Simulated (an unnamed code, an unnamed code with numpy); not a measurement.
Computed results, one entry a study.

```xyz
2
Lattice="0.000 2.228 2.228 2.228 0.000 2.228 2.228 2.228 0.000" Properties=species:S:1:pos:R:3 pbc="T T T" subject="GaN: band edges, effective masses and transport" method="DFT LDA, scalar-relativistic, plane waves, PAW; PAW set soft_1" program="unnamed code and the unnamed code with numpy post-processing" settings_of_one_run="cutoff 420 eV, 10×10×10 k-mesh, fixed occupations, PAW set soft 1" cost="5 runs, 10 s in all on 4 threads of Arm Neoverse V1, shared host (the runs of this entry)" notes="The valence top is 3-fold degenerate, so holes have several branches whose masses depend on direction. Spin–orbit coupling, left out here, would split a branch off, which lowers the hole density of states and the p-type Seebeck coefficient. Semilocal functionals usually give gaps that are too small, and light masses that are too light along with them. Spin–orbit coupling is left out, which can shift and split bands of the heavier elements." gap="1.961 eV, direct" valence_band_maximum="Γ" conduction_band_minimum="Γ" electron_masses_m="0.177, 0.177, 0.177" hole_masses_along_100_from_the_top_branch_down_m="0.848, 0.848, 0.181" hole_masses_along_111_from_the_top_branch_down_m="1.91, 1.91, 0.147" seebeck_coefficient_at_300_k_p_type_1e19_cm_minus3_x_y_z="441, 441, 441 µV/K"
Ga    0.000    0.000    0.000
N     1.114    1.114    1.114
```

[Launcher and loader lines and one remark on files are left out of these logs.]

[Logs are printed without paths, hosts, clocks, repeated set-up lines and the standing remarks that a program may print on its own settings, such as how far it seeks lower states.]

[Hosts, paths, dates, database ids (printed as entryN), source tags and the programs' standing remarks are cut or masked in the printed files.]
